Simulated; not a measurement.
# From PBE to G0W0: CsGeBr3 (R3m)

Wanted: the gap of CsGeBr3 (R3m) with a many-body correction, and the time that it takes.

Calculated with an electronic-structure code; PBE, then G0W0 on it, plane waves, PAW.

This is a report of a sequence of runs, with most program output left out.

In doubt: masses and optical values from hybrid runs of this build are listed as unsure (in some of the runs), which bears on the screening that GW takes from such a start.

### 1. The starting structure

Symmetry: R3m, No. 160, trigonal system. The conventional cell has a = 7.939 Å, b = 7.939 Å, c = 10.005 Å, α = 90.00°, β = 90.00°, γ = 120.00°. Nearest to Cs lie 12 Br at 3.97 to 4.09 Å. Nearest to Ge lie 6 Br at 2.55 to 3.14 Å. Nearest to Br lie 2 Ge at 2.55 to 3.14 Å and 4 Cs at 3.97 to 4.09 Å. Farther neighbours and most contacts between anions are not listed.

The cell and positions are those that the Materials Project relaxed with its own functionals (PBE, PBE+U or r2SCAN), kept fixed. At the settings of the band run the largest force is still 0.17 eV/Å. Spin-orbit coupling is left out unless a step names it. The default PAW set here is soft_2. Its files were made with PBE.

### 2. Bands along the symmetry lines

Levels along a band path and on the mesh show where this functional puts the band edges.

This step: DFT, PBE, plane waves, PAW.

The input, input.yaml:

```yaml
crystal:
  lattice:
    - [3.9692828316, 2.2916665113, 3.3349688208]
    - [-3.9692828316, 2.2916665113, 3.3349688208]
    - [0.0, -4.5833330226, 3.3349688208]
  atoms:
    - { symbol: Cs, position: [0.00130404, 0.00130404, 0.00130404] }
    - { symbol: Ge, position: [0.47708291, 0.47708291, 0.47708291] }
    - { symbol: Br, position: [0.02866813, 0.50547246, 0.50547246] }
    - { symbol: Br, position: [0.50547246, 0.50547246, 0.02866813] }
    - { symbol: Br, position: [0.50547246, 0.02866813, 0.50547246] }
kpoints:
  mp_grid: { grid: [4, 4, 4] }
  band_path:
    path:
      - [[0.0, 0.0, 0.0], [0.5, 0.5, 0.5], [0.5185381912776, 0.4814618087224, 0.5]]
      - [[0.5000000000017, -0.481461808723, 0.4814618087213], [0.5000000000003, -8.921471206629e-13, 6.37240267667e-13], [0.0, 0.0, 0.0], [0.4907309043624, -0.4907309043624, 9.217444568505e-18]]
      - [[0.5092690956397, -2.832727177203e-13, 0.4907309043606], [0.5000000000009, -2.548597625659e-13, 0.4999999999994], [0.0, 0.0, 0.0]]
    npoints: 10
hamiltonian:
  xc: pbe
scf:
  occupations: { method: fermi_dirac, width: 0.02 }
  n_extra_bands: 5
output:
  forces: true
  stress: true
  eigenvalues: true
  write_density: true
  write_potential: true
  elf: true
  volumetric_format: npy
```

On the command line:

```
dft run input.yaml --threads 3 --pin off --max-ram 64512MiB --backend cuda --events-out ev --progress --plain --runs-dir out --devices 1 --max-vram 24GiB  # rebuilt from the run's record
```

Elapsed: 11 s, on 1 × NVIDIA H100 80GB HBM3 (shared by 3 runs) with 3 threads of AMD EPYC 7R13 (Zen 3), shared host; peak memory 1 GiB.

Numbers from this step:

```
pressure             : 0.9703 GPa
filled bands         : 22
gap                  : 1.212 eV
valence top at       : T
conduction bottom at : T
least direct gap     : 1.212 eV
```

Over mesh and path the gap is 1.212 eV, direct, at k = (0.500, 0.500, 0.500).

The electronic bands at the labelled points (eV, zero at the top of the highest nominally filled band):

| point | band 19 | band 20 | band 21 | band 22 | band 23 | band 24 | band 25 | band 26 |
| --- | --- | --- | --- | --- | --- | --- | --- | --- |
| Γ | -2.36 | -2.23 | -2.23 | -2.17 | 3.06 | 3.92 | 3.92 | 4.15 |
| halfway | -2.15 | -2.15 | -2.12 | -1.85 | 3.26 | 3.28 | 3.28 | 4.41 |
| T | -1.87 | -1.87 | -1.86 | 0.00 | 1.21 | 1.41 | 1.41 | 4.57 |
| halfway | -1.87 | -1.87 | -1.86 | 0.00 | 1.21 | 1.42 | 1.42 | 4.57 |
| H2 | -1.88 | -1.88 | -1.86 | -0.02 | 1.22 | 1.42 | 1.44 | 4.57 |
| jump to H0 | -1.88 | -1.88 | -1.86 | -0.02 | 1.22 | 1.42 | 1.44 | 4.57 |
| halfway | -2.31 | -2.23 | -2.07 | -1.17 | 1.81 | 3.18 | 3.47 | 4.85 |
| L | -2.48 | -2.48 | -2.36 | -1.58 | 2.17 | 4.53 | 4.66 | 4.97 |
| halfway | -2.42 | -2.42 | -2.30 | -2.06 | 3.60 | 3.73 | 4.35 | 4.40 |
| Γ | -2.36 | -2.23 | -2.23 | -2.17 | 3.06 | 3.92 | 3.92 | 4.15 |
| halfway | -2.52 | -2.38 | -2.27 | -1.85 | 3.37 | 3.72 | 4.22 | 4.63 |
| S0 | -2.58 | -2.54 | -1.88 | -0.77 | 1.71 | 1.89 | 4.65 | 5.21 |
| jump to S2 | -2.58 | -2.54 | -1.88 | -0.77 | 1.71 | 1.89 | 4.65 | 5.21 |
| halfway | -2.58 | -2.54 | -1.88 | -0.77 | 1.71 | 1.88 | 4.65 | 5.21 |
| F | -2.58 | -2.54 | -1.88 | -0.77 | 1.71 | 1.88 | 4.65 | 5.21 |
| halfway | -2.48 | -2.37 | -2.13 | -1.93 | 3.42 | 3.49 | 4.19 | 4.65 |
| Γ | -2.36 | -2.23 | -2.23 | -2.17 | 3.06 | 3.92 | 3.92 | 4.15 |

Valence density in the ac plane of the conventional cell at fractional y = 0.000, with atoms of Cs and Ge and Br within 0.2 Å of it. It is the smooth field of the valence electrons, not physical close to the nuclei.

Ten steps, logarithmic in the rise over the least value, from '_' (0 e/Å³) to '@' (37 e/Å³), each cell a mean:
```
..::::..________..::::::::::..________::::::
::::..__________....::::::..__________..::::
....________________....________________....
____________________________________________
____________________________________________
____________________________________________
__________....__________________..__________
__________....________________......________
________________________________..__________
____________________________________________
::::..__________________________________..::
##==..________________________________..--**
@@**::..______________________________..==%%
**==....______________________________..::++
..............________________..............
______........________________........______
________......__________________....________
____________________________________________
____________________________________________
____________________________________________
____________________....____________________
::::..__________....::::::..____________..::
::::::..________..::::::::::..________..::::
__::::..________::::::..::::..______..::::..
```
Columns run along a (7.9 Å), rows up along c (10.0 Å), edges of the conventional cell, whose origin can differ from the input's. Atoms in or near the plane, at fractional coordinates: Cs at (0.00, 0.00), Ge at (0.00, 0.48), Br at (0.49, 0.01).

Electrostatic potential energy in the ac plane of the conventional cell at fractional y = 0.000, with atoms of Cs and Ge and Br within 0.2 Å of it. With pseudopotentials it is smooth inside the atoms' cores, unlike the true potential.

Ten even steps from '0' (-33 eV) to '9' (8 eV), each cell a mean:
```
3337899982000599998523
2358999997446899998743
6789999999999999999876
8999999999999999999998
9999999999999999999999
9999999999999999999999
9999999999999999999999
9999999999999999999999
9999999999999999999999
8899999999999999999998
3579999999999999999864
0158999999999999999720
0048999999999999998610
0158999999999999998730
5688889999999999888875
8899888999999999888998
9999989999999999999999
9999999999999999999999
9999999999999999999999
9999999999999999999999
8889999999999999999988
4578999997436899999864
3247999982000599998633
3336899970000389998423
```
Columns run along a (7.9 Å; values clipped at the 3rd and 97th percentile), rows up along c (10.0 Å), edges of the conventional cell, whose origin can differ from the input's. Atoms in or near the plane, at fractional coordinates: Cs at (0.00, 0.00), Ge at (0.00, 0.48), Br at (0.49, 0.01).

### 3. The quasiparticle correction

G0W0 replaces the xc potential by a self-energy built once from the orbitals of the start. Levels are corrected in the window of bands that the input names, at points of the mesh.

This step: G0W0 on PBE, plane waves, PAW.

input.yaml, the sections that differ from step 2:

```yaml
kpoints:
  mp_grid: { grid: [4, 4, 4] }
scf:
  occupations: { method: fixed }
gw:
  n_empty_bands: 998
  ecut_chi: 180.0
  qp_bands: [v2, c2]
  qp_kpoints: band_edges
  screening: { model: contour_deformation }
# crystal, hamiltonian: as in step 2
# output: removed
```

Elapsed: 59 s, on 1 × NVIDIA H100 80GB HBM3 (shared by 3 runs) with 3 threads; peak memory 4.2 GiB; 1.7 min of CPU time.

Numbers from this step:

```yaml
bands_summed: 1020
rpa_eps_infinity_on_this_mesh_eigenvalues: 5.769, 5.769, 6.058
plane_waves_in_the_screening_matrix: 1009
q_points_in_the_mesh: 64
g0w0_gap_over_the_corrected_points: 2.269 eV
k_of_the_valence_top: -0.5, -0.5, -0.5
k_of_the_conduction_bottom: -0.5, -0.5, -0.5
starting_gap_on_the_mesh: 1.212 eV
z_at_the_valence_top: 0.7568
z_at_the_conduction_bottom: 0.7712
least_direct_g0w0_gap_over_the_corrected_points: 2.269 eV
```

Over 4 of 13 irreducible mesh points the G0W0 gap is 2.269 eV, direct, at k = (-0.500, -0.500, -0.500). The PBE gap of this run on the mesh is 1.212 eV. The two states that bound the G0W0 gap lie that far apart at the start, so the correction of the gap is 2.269 − 1.212 = +1.057 eV. The program marks 4 of the 16 corrected levels as in doubt (energies apart, Σc rises), neither edge state among them.

Labels follow the order of the start: v1 is the top filled band, c1 the lowest empty one; levels that stay degenerate share a row, the window can cut a multiplet, doubted levels are not marked in this list, bands outside the window were not corrected, and the list may be a part of the corrected levels. The levels before and after the correction (eV, zero at the valence-band top of each column):

|  | conduction bottom | valence top |
| --- | --- | --- |
| Kohn-Sham | 1.21 | 0.00 |
| G0W0 | 2.27 | 0.00 |

|  | level | occupation | energy (eV) |
| --- | --- | --- | --- |
| Kohn-Sham | (-0.5 -0.5 -0.5) v2 | 2 | -1.857 |
| Kohn-Sham | (-0.5 -0.5 -0.5) v1 | 2 | 0.000 |
| Kohn-Sham | (-0.5 -0.5 -0.5) c1 | 0 | 1.212 |
| Kohn-Sham | (-0.5 -0.5 -0.5) c2 | 0 | 1.413 |
| G0W0 | (-0.5 -0.5 -0.5) v2 | 2 | -2.302 |
| G0W0 | (-0.5 -0.5 -0.5) v1 | 2 | 0.000 |
| G0W0 | (-0.5 -0.5 -0.5) c1 | 0 | 2.269 |
| G0W0 | (-0.5 -0.5 -0.5) c2 | 0 | 2.462 |

The parts of the quasiparticle energy for the two states that bound the G0W0 gap, in eV on the run's own scale (QP = start + Σx + Σc − Vxc, with Σc at the quasiparticle energy):

| edge | k | band | start | Σx | Σc | Vxc | Z | QP |
| --- | --- | --- | --- | --- | --- | --- | --- | --- |
| valence top | (-0.500, -0.500, -0.500) | 22 | 4.021 | −17.924 | 0.536 | −16.577 | 0.757 | 3.211 |
| conduction bottom | (-0.500, -0.500, -0.500) | 23 | 5.233 | −8.496 | −3.515 | −12.257 | 0.771 | 5.479 |

### 4. Spin-orbit coupling in PBE

This run has two-component orbitals with spin-orbit coupling.

This step: DFT, PBE with spin-orbit coupling, plane waves, PAW.

input.yaml, the sections that differ from step 3:

```yaml
kpoints:
  mp_grid: { grid: [4, 4, 4] }
  band_path:
    path:
      - [0.0, 0.0, 0.0]
      - [0.5, 0.5, 0.5]
      - [0.5185381913, 0.4814618087, 0.5]
      - [0.5, -0.4814618087, 0.4814618087]
      - [0.5, 0.0, 0.0]
      - [0.4907309044, -0.4907309044, 0.0]
      - [0.5092690956, 0.0, 0.4907309044]
      - [0.5, 0.0, 0.5]
    npoints: 1
scf:
  occupations: { method: fermi_dirac, width: 0.02 }
  n_extra_bands: 10
magnetization:
  noncollinear: true
  spin_orbit: true
output:
  forces: true
  stress: true
  eigenvalues: true
# crystal, hamiltonian: as in step 3
# gw: removed
```

Elapsed: 4.5 s, on 1 × NVIDIA H100 80GB HBM3 (shared by 3 runs) with 3 threads; peak memory 1.1 GiB; 5.5 s of CPU time.

This step gave:

| Item | Value |
| --- | --- |
| pressure | 0.9779 GPa |
| gap | 1.173 eV |
| valence top at | T |
| conduction bottom at | T |
| least direct gap | 1.173 eV |

Over mesh and listed points the gap is 1.173 eV, direct, at k = (0.500, 0.500, 0.500). PBE+SOC against PBE: 1.173 − 1.212 = −0.039 eV, with the same mesh, set of files (read in its fully relativistic form for the spin-orbit run) and cutoff, and both edges at the same k points. The spin-orbit run sees mesh and listed points alone, so its gap is an upper bound: the coupling can move an edge off these points, the more so as this crystal has no centre of inversion, and the change over the zone, its sign included where it is small, is not known.

### 5. Side by side

Each gap is the least one over the points named; times are wall times on shared hosts, not benchmarks. A G0W0 time includes the run's own self-consistent start. Runs with listed points see these and the mesh alone, so an edge that moves elsewhere is missed. Rows marked * are further runs, not shown as steps, whose inputs differ from the G0W0 step on the same start in the columns given; solver thresholds can differ too. Symmetry makes (0.500, 0.500, 0.500) and (-0.500, -0.500, -0.500) one point.

| level | mesh | files, cutoff | bands summed, screening | points | gap (eV) | valence top | conduction bottom | least direct gap (eV) | time |
| --- | --- | --- | --- | --- | --- | --- | --- | --- | --- |
| PBE | 4×4×4 | soft_2 PAW, 420 eV | - | mesh and path | 1.212 | (0.500, 0.500, 0.500) | (0.500, 0.500, 0.500) | 1.212 | 11 s |
| PBE+SOC | 4×4×4 | soft_2 PAW, 420 eV | - | mesh and listed points | 1.173 | (0.500, 0.500, 0.500) | (0.500, 0.500, 0.500) | 1.173 | 4.5 s |
| G0W0@PBE* | 4×4×4 | soft_2 PAW, 420 eV | 374, 90 eV | 4 of 13 irreducible mesh points | 2.121 | (-0.500, -0.500, -0.500) | (-0.500, -0.500, -0.500) | 2.121 | 11 s |
| G0W0@PBE | 4×4×4 | soft_2 PAW, 420 eV | 1020, 180 eV | 4 of 13 irreducible mesh points | 2.269 | (-0.500, -0.500, -0.500) | (-0.500, -0.500, -0.500) | 2.269 | 59 s |
| G0W0@PBE* | 4×4×4 | soft_2 PAW, 420 eV | 1020, 180 eV, plasmon pole | 4 of 13 irreducible mesh points | 2.257 | (-0.500, -0.500, -0.500) | (-0.500, -0.500, -0.500) | 2.257 | 48 s |

### 6. Summary of results

| Property | Result |
| --- | --- |
| PBE gap over mesh and path | 1.212 eV, direct, at k = (0.500, 0.500, 0.500) |
| G0W0@PBE gap over 4 of 13 irreducible mesh points | 2.269 eV, direct, at k = (-0.500, -0.500, -0.500) |
| PBE+SOC gap over mesh and listed points | 1.173 eV |
| GW settings | 4×4×4 mesh, 998 empty bands, screening to 180 eV |
| known limits | finite bands, screening cutoff and k mesh; no spin-orbit coupling in G0W0 |

Over 4 of 13 irreducible mesh points the G0W0 gap is 2.269 eV, direct, at k = (-0.500, -0.500, -0.500). The PBE gap of this run on the mesh is 1.212 eV. The two states that bound the G0W0 gap lie that far apart at the start, so the correction of the gap is 2.269 − 1.212 = +1.057 eV. The valence state moves by 3.211 − 4.021 = −0.810 eV and the conduction state by 5.479 − 5.233 = +0.246 eV, on the run's own scale; with 374 bands the edge states move by −0.479 and +0.430 eV, so the split between the edges depends on the bands and cutoff. Both edges that PBE shows over mesh and path lie at k points where levels were corrected. Levels at other points were not corrected, so a lower G0W0 gap elsewhere in the zone is not ruled out. From 374 bands and 90 eV to 1020 bands and 180 eV the gap moves by 2.269 − 2.121 = +0.148 eV; bands and screening cutoff rise together, so their parts are not told apart. Two runs can't test a law of convergence, so the limit is not known. With the plasmon pole model in place of the contour deformation model and all else as in the G0W0@PBE row with 1020 bands, the gap differs by 2.257 − 2.269 = −0.012 eV. G0W0 on other starts in this series, not shown as steps and not all at these settings: 2.670 eV on HSE06 (4×4×4, soft_2 PAW, 1020 bands, 180 eV) and 2.886 eV on PBE0 (4×4×4, soft_2 PAW, 1020 bands, 180 eV). PBE+SOC against PBE: 1.173 − 1.212 = −0.039 eV, with the same mesh, set of files (read in its fully relativistic form for the spin-orbit run) and cutoff, and both edges at the same k points. The spin-orbit run sees mesh and listed points alone, so its gap is an upper bound: the coupling can move an edge off these points, the more so as this crystal has no centre of inversion, and the change over the zone, its sign included where it is small, is not known. What spin-orbit coupling does to the G0W0 levels was not computed, so no sum with the G0W0 gap is formed. For the G0W0 step: the program marks 4 of the 16 corrected levels as in doubt (energies apart, Σc rises), neither edge state among them. The G0W0 runs are scalar-relativistic. No pair of G0W0 runs that differ in the mesh alone is shown (4×4×4 is a supercell whose nearest images lie 23 Å apart), so the error from the mesh is not known here. G0W0 is shown with one set of atomic data (soft_2 PAW), so the error from the files is not known here.

[Paths, hosts, dates, memory and timing lines, banners, echoed tables and standing remarks are left out of the program output.]

[Logs are printed without paths, hosts, clocks, repeated set-up lines and the standing remarks that a program may print on its own settings, such as how far it seeks lower states.]

[Runs of the session that timed out or met a known fault of the program may be left out.]

[Cells called generated may have been cut or substituted from an entry of the Crystallography Open Database or the Materials Project.]

[Hosts, paths, dates, database ids (printed as entryN), source tags and the programs' standing remarks are cut or masked in the printed files.]

[Where an RPA ε∞ is given, it is that of the G0W0 mesh and is not shown converged in it. Names of k-points follow the symmetry that the program found, which can be lower than the space group named. Band edges on a path are those of the sampled points; other points can move an edge, and change direct to indirect where valleys lie close.]

[Hybrid gaps are those of their k-mesh and are not shown converged in it.]
